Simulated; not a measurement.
**CrPbO3: parallel and opposed starts**

A self-consistent run ends on one state, which hangs on the start. Several orders of CrPbO3 are therefore started and their energies compared.

Method: PBEsol with U = 3.5 eV on Cr d; plane-wave spin-polarised DFT, collinear, PAW, self-consistent single point; PAW set soft_1.

**What experiment says.**

For PbCrO3, cubic perovskite (earlier literature sample), “Unraveling structural, electronic, and magnetic ambiguities in Pb1-deltaCrO3 with an insulating charge-transfer band structure” (2024, arxiv:2410.11649) quotes earlier work: moment (ordered Cr moment from earlier neutron diffraction) 2.2 μB [literature value quoted from earlier neutron diffraction; measurement temperature not …].

This is a report of a sequence of runs, with most program output left out.

## 1. The starting structure

It takes space group Pm-3m (No. 221, cubic). Conventional cell: a = 4.011 Å, b = 4.011 Å, c = 4.011 Å, α = 90.00°, β = 90.00°, γ = 90.00°. Nearest to Cr lie 6 O at 2.01 Å. Nearest to Pb lie 12 O at 2.84 Å. Nearest to O lie 2 Cr at 2.01 Å. Farther neighbours and most contacts between anions are not listed.

## 2. Start 1: ferro +

The density is converged from the given moments; the state reached depends on that start.

All moments start parallel, the simplest order.

input.yaml reads:

```yaml
crystal:
  lattice:
    - [4.0112, 0.0, 0.0]
    - [0.0, 4.0112, 0.0]
    - [0.0, 0.0, 4.0112]
  atoms:
    - { symbol: Cr, position: [0.0, 0.0, 0.0], spin: 3.0 }
    - { symbol: Pb, position: [0.5, 0.5, 0.5] }
    - { symbol: O, position: [0.0, 0.0, 0.5] }
    - { symbol: O, position: [0.0, 0.5, 0.0] }
    - { symbol: O, position: [0.5, 0.0, 0.0] }
magnetization:
  spin_polarized: true
kpoints:
  mp_grid: { grid: [8, 8, 8] }
hamiltonian:
  xc: pbesol
  hubbard:
    sites: [{ species: Cr, l: d, u_eff: 3.5 }]
    projectors: ortho-atomic
  pseudopotentials: { kind: paw, paw: { folder: soft_1 }, xc_functional: pbe }
scf:
  occupations: { method: fermi_dirac, width: 0.05 }
checkpoint:
  write: ground.run
  compress: false
  write_wavefunctions: false
  write_every: 100000
```

On the command line:

```sh
$ dft run input.yaml --threads 4 --pin off --max-ram 8192MiB --backend cpu --events-out ev --progress --plain --runs-dir out
```

The job ended after 3.7 s (4 threads of Intel Xeon Platinum 8375C at 2.90GHz (Ice Lake), shared host; peak memory 0.48 GiB).

Site moment by atom:

| atom | site moment (μB) |
| --- | --- |
| Cr1 | 2.21 |
| Pb2 | -0.03 |
| O3 | -0.20 |
| O4 | -0.20 |
| O5 | -0.20 |

The run ends ferromagnetic, with moments up to 2.21 μB.

## 3. Start 2: antiferro q=(1/2,1/2,1/2) +−

Wavevectors q are in fractions of the reciprocal vectors of the first cell as typed.

Now an order with opposed moments, at the same cutoff and smearing.

The shells start from the occupation matrices of the lowest run so far, in the hope that the orders share one orbital state.

The cell is doubled to 10 atoms to hold this order.

input.yaml reads:

```yaml
crystal:
  lattice:
    - [8.0224, 0.0, 0.0]
    - [4.0112, 4.0112, 0.0]
    - [4.0112, 0.0, 4.0112]
  atoms:
    - { symbol: Cr, position: [0.0, 0.0, 0.0], spin: 3.0 }
    - { symbol: Cr, position: [0.5, 0.0, 0.0], spin: -3.0 }
    - { symbol: Pb, position: [0.75, 0.5, 0.5] }
    - { symbol: Pb, position: [0.25, 0.5, 0.5] }
    - { symbol: O, position: [0.75, 0.0, 0.5] }
    - { symbol: O, position: [0.25, 0.0, 0.5] }
    - { symbol: O, position: [0.75, 0.5, 0.0] }
    - { symbol: O, position: [0.25, 0.5, 0.0] }
    - { symbol: O, position: [0.25, 0.0, 0.0] }
    - { symbol: O, position: [0.75, 0.0, 0.0] }
magnetization:
  spin_polarized: true
kpoints:
  mp_grid: { grid: [4, 8, 8] }
hamiltonian:
  xc: pbesol
  hubbard:
    occupation_matrices:
      a0_more:
        matrix:
          - [0.3719, 0.0, 0.0, 0.0, 0.0]
          - [0.0, 0.9053, 0.0, 0.0, 0.0]
          - [0.0, 0.0, 0.9053, 0.0, 0.0]
          - [0.0, 0.0, 0.0, 0.3719, 0.0]
          - [0.0, 0.0, 0.0, 0.0, 0.9053]
      a0_less:
        matrix:
          - [0.2593, 0.0, 0.0, 0.0, 0.0]
          - [0.0, 0.1115, 0.0, 0.0, 0.0]
          - [0.0, 0.0, 0.1115, 0.0, 0.0]
          - [0.0, 0.0, 0.0, 0.2593, 0.0]
          - [0.0, 0.0, 0.0, 0.0, 0.1115]
    sites:
      - { site: 0, l: d, u_eff: 3.5, starting_ns: [{ spin: up, occupation_matrix: a0_more }, { spin: down, occupation_matrix: a0_less }] }
      - { site: 1, l: d, u_eff: 3.5, starting_ns: [{ spin: up, occupation_matrix: a0_less }, { spin: down, occupation_matrix: a0_more }] }
    projectors: ortho-atomic
  pseudopotentials: { kind: paw, paw: { folder: soft_1 }, xc_functional: pbe }
scf:
  occupations: { method: fermi_dirac, width: 0.05 }
  lower_state_search: "off"
checkpoint:
  write: ground.run
  compress: false
  write_wavefunctions: false
  write_every: 100000
```

It took 3.8 s on 4 threads; peak memory 0.74 GiB; 14 s of CPU time.

Site moment by atom:

| atom | site moment (μB) |
| --- | --- |
| Cr1 | 2.21 |
| Cr2 | -2.21 |
| Pb3 | 0.00 |
| Pb4 | 0.00 |
| O5 | 0.00 |
| O6 | 0.00 |
| O7 | 0.00 |
| O8 | 0.00 |
| O9 | 0.00 |
| O10 | 0.00 |

The run ends antiferromagnetic, with moments up to 2.21 μB, 20.6 meV an atom above the first run in free energy.

## 4. Run 3 (antiferro q=(0,0,1/2) +−)

To compare like with like, the orbital state of the lowest run so far is carried over.

The cell is doubled to 10 atoms to hold this order.

This run holds the same structure in another cell (a 8.022 → 4.011 Å, b 5.673 → 4.011 Å, c 5.673 → 8.022 Å, α 60.0 → 90.0°, β 45.0 → 90.0°, γ 45.0 → 90.0°).

input.yaml, the sections that differ from step 3:

```yaml
crystal:
  lattice:
    - [4.0112, 0.0, 0.0]
    - [0.0, 4.0112, 0.0]
    - [0.0, 0.0, 8.0224]
  atoms:
    - { symbol: Cr, position: [0.0, 0.0, 0.0], spin: 3.0 }
    - { symbol: Cr, position: [0.0, 0.0, 0.5], spin: -3.0 }
    - { symbol: Pb, position: [0.5, 0.5, 0.25] }
    - { symbol: Pb, position: [0.5, 0.5, 0.75] }
    - { symbol: O, position: [0.0, 0.0, 0.25] }
    - { symbol: O, position: [0.0, 0.0, 0.75] }
    - { symbol: O, position: [0.0, 0.5, 0.0] }
    - { symbol: O, position: [0.0, 0.5, 0.5] }
    - { symbol: O, position: [0.5, 0.0, 0.0] }
    - { symbol: O, position: [0.5, 0.0, 0.5] }
kpoints:
  mp_grid: { grid: [8, 8, 4] }
# magnetization, hamiltonian, scf, checkpoint: as in step 3
```

The job ended after 6 s (4 threads; peak memory 0.9 GiB).

Site moment by atom:

| atom | site moment (μB) |
| --- | --- |
| Cr1 | 2.19 |
| Cr2 | -2.19 |
| Pb3 | 0.00 |
| Pb4 | 0.00 |
| O5 | 0.00 |
| O6 | 0.00 |
| O7 | -0.17 |
| O8 | 0.17 |
| O9 | -0.17 |
| O10 | 0.17 |

The run ends antiferromagnetic, with moments up to 2.19 μB, 15.3 meV an atom above the first run in free energy.

## 5. Order 4, typed as antiferro q=(0,1/2,1/2) +−

To compare like with like, the orbital state of the lowest run so far is carried over.

The cell is doubled to 10 atoms to hold this order.

This run holds the same structure in another cell (b 4.011 → 8.022 Å, c 8.022 → 5.673 Å, α 90.0 → 45.0°).

input.yaml, the sections that differ from step 4:

```yaml
crystal:
  lattice:
    - [4.0112, 0.0, 0.0]
    - [0.0, 8.0224, 0.0]
    - [0.0, 4.0112, 4.0112]
  atoms:
    - { symbol: Cr, position: [0.0, 0.0, 0.0], spin: 3.0 }
    - { symbol: Cr, position: [0.0, 0.5, 0.0], spin: -3.0 }
    - { symbol: Pb, position: [0.5, 0.0, 0.5] }
    - { symbol: Pb, position: [0.5, 0.5, 0.5] }
    - { symbol: O, position: [0.0, 0.75, 0.5] }
    - { symbol: O, position: [0.0, 0.25, 0.5] }
    - { symbol: O, position: [0.0, 0.25, 0.0] }
    - { symbol: O, position: [0.0, 0.75, 0.0] }
    - { symbol: O, position: [0.5, 0.0, 0.0] }
    - { symbol: O, position: [0.5, 0.5, 0.0] }
kpoints:
  mp_grid: { grid: [8, 4, 8] }
# magnetization, hamiltonian, scf, checkpoint: as in step 4
```

Wall time 6.6 s (4 threads); peak memory 0.92 GiB; 24 s of CPU time.

The run ends antiferromagnetic, with moments up to 2.20 μB, 15.2 meV an atom above the first run in free energy.

## 6. The states side by side

Lowest of the starts tried; no proof of the ground state. Ranking, by row:

| typed order | final state | order kept | energy over the lowest (meV an atom) | energy (meV a magnetic atom) | largest moment (μB) | net moment (μB a cell) | atoms |
| --- | --- | --- | --- | --- | --- | --- | --- |
| ferro + | ferromagnetic | yes | 0 | 0 | 2.214 | 2 | 5 |
| antiferro q=(0,1/2,1/2) +- | antiferromagnetic | yes | 15.25 | 76.25 | 2.204 | 0 | 10 |
| antiferro q=(0,0,1/2) +- | antiferromagnetic | yes | 15.26 | 76.29 | 2.185 | 0 | 10 |
| antiferro q=(1/2,1/2,1/2) +- | antiferromagnetic | yes | 20.55 | 102.8 | 2.207 | 0 | 10 |

## 7. Against a Heisenberg model

Couplings from a run on the lowest state (constrained moments), for some of the shells:

| pair | distance (Å) | mean J (meV) | range within the shell (meV) |
| --- | --- | --- | --- |
| Cr–Cr | 4.01 | 3.62 | 0 |
| Cr–Cr | 5.67 | 2.27 | 0 |
| Cr–Cr | 6.95 | 1.45 | 0 |
| Cr–Cr | 8.02 | -0.235 | 0 |
| Cr–Cr | 8.97 | 0.0469 | 0 |

With E = −Σ J e·e over ordered pairs, summed pair by pair out to 9.83 Å, the orders cost (meV a magnetic atom):

| typed order | self-consistent | from the couplings |
| --- | --- | --- |
| ferro + | 0.0 | 0.0 |
| antiferro q=(0,1/2,1/2) +- | 76.2 | 66.8 |
| antiferro q=(0,0,1/2) +- | 76.3 | 74.9 |
| antiferro q=(1/2,1/2,1/2) +- | 102.8 | 69.0 |

## 8. Outcome

| Quantity | Value |
| --- | --- |
| lowest state found | ferromagnetic (typed ferro +) |
| largest site moment in that state | 2.21 μB |
| net moment a cell in that state | 2 μB |
| next state | antiferromagnetic, 76.2 meV a magnetic atom higher |

What this shows: Of the runs that finished, the ferromagnetic state from the start «ferro +» lies lowest, with moments up to 2.21 μB, 76 meV a magnetic atom below the next, an antiferromagnetic state. The moments on Cr change by no more than 2 % between the orders, so they keep their size. The couplings rank the orders otherwise than the self-consistent runs; why was not tested.

**Limits.** Only free energies at a smearing of 0.05 eV are compared; with states at the Fermi level the differences shift at zero width. Only the starts of this study were tried; further patterns, canted and longer-period orders are not in the ranking. Computed site moments are spin alone, inside a sphere; measured ones hold the orbital part as well. The cell is a database entry; whether it is the phase that this substance takes at low temperature was not checked, so the results belong to this structure alone. This state has no gap, for one spin at least. Whether the real crystal is a metal was not checked: correlation or a distortion that this level or cell lacks can open a gap in such compounds, and a U can create order in a metal.

Calculation against experiment:

| quantity | measured | PBEsol with U = 3.5 eV on Cr d |
| --- | --- | --- |
| moment (Cr) (μB) | 2.2 | 2.21 (+0.6 %) |

Measured values from arxiv:2410.11649 (2024).

Verdict: The moment is off by +0.6 %. No cell relaxation is part of this session.

[Logs and program files are shortened in this print: banners, set-up blocks, solver, clock and traceback lines can be left out without a mark of their own.]

[Logs are printed without paths, hosts, clocks, repeated set-up lines and the standing remarks that a program may print on its own settings, such as how far it seeks lower states.]

[Hosts, paths, dates, database ids (printed as entryN), source tags and the programs' standing remarks are cut or masked in the printed files.]

[Where a cell is said to come from a database of computed structures, the database is the Materials Project.]
